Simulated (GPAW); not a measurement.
InHO2 (Pmn2_1), treated twice.

It takes space group Pmn2_1 (No. 31, orthorhombic). The conventional cell has a = 3.270 Å, b = 4.560 Å, c = 5.260 Å, α = 90.00°, β = 90.00°, γ = 90.00°. Nearest to In lie 6 O at 2.14 to 2.22 Å. Nearest to H lie 1 O at 1.08 Å. O has 1 H at 1.08 Å and 3 In at 2.20 to 2.22 Å nearest. O has 1 H at 1.47 Å and 3 In at 2.14 Å nearest. Farther neighbours and most contacts between anions are not listed.

```
In H O
1.0
     3.27000    0.00000    0.00000
     0.00000    4.56000    0.00000
     0.00000    0.00000    5.26000
In H O
2 2 4
Direct
  0.00000 0.73562 0.00000
  0.50000 0.26438 0.50000
  0.00000 0.78700 0.48000
  0.50000 0.21300 0.98000
  0.00000 0.98200 0.36400
  0.50000 0.01800 0.86400
  0.00000 0.52200 0.63800
  0.50000 0.47800 0.13800
```

The cell and positions come from the Crystallography Open Database and are kept as given unless a step says otherwise.

The first (GPAW, G0W0 on LDA, PAW, 4×2×2 mesh, 82 bands, screening to 60 eV, Godby-Needs plasmon pole) moved the gap on the mesh from 2.04 eV to 3.57 eV.

**Question.** What gap does the second give (GPAW, one-shot HSE06 on LDA, PAW, 4×2×2 mesh, static)?

3.82 eV, that is +0.26 eV from the first. A hybrid holds a fixed share of exchange, and no screening is computed.

The 4×2×2 mesh is coarse for this cell, which bears on the long-range parts of exchange and screening.

Measured cost of this study's runs, whether or not they are used above (GPAW, InHO2, 8 atoms, cutoff 600 eV), all on 4 MPI ranks of Arm Neoverse V2, shared host:

| run | level | k-mesh | bands | screening cutoff | frequencies | wall time |
| --- | --- | --- | --- | --- | --- | --- |
| SCF | LDA | 8×6×4 | – | – | – | 80 s |
| states at fixed density | LDA | 4×2×2 | 188 | – | – | 58 s |
| G0W0 | LDA | 4×2×2 | 82 | 60 eV | plasmon pole | 17 s |
| hybrid levels | HSE06 on LDA | 4×2×2 | – | – | – | 2.8 s |

Each time is that of one step. Some steps read the files of earlier runs, which need not all be listed here.

[Paths, hosts, dates, memory and timing lines, banners, echoed tables and standing remarks are left out of the program output.]

[Logs are printed without paths, hosts, clocks, repeated set-up lines and the standing remarks that a program may print on its own settings, such as how far it seeks lower states.]

[Runs of the session that timed out or met a known fault of the program may be left out.]

[Hosts, paths, dates, database ids (printed as entryN), source tags and the programs' standing remarks are cut or masked in the printed files.]
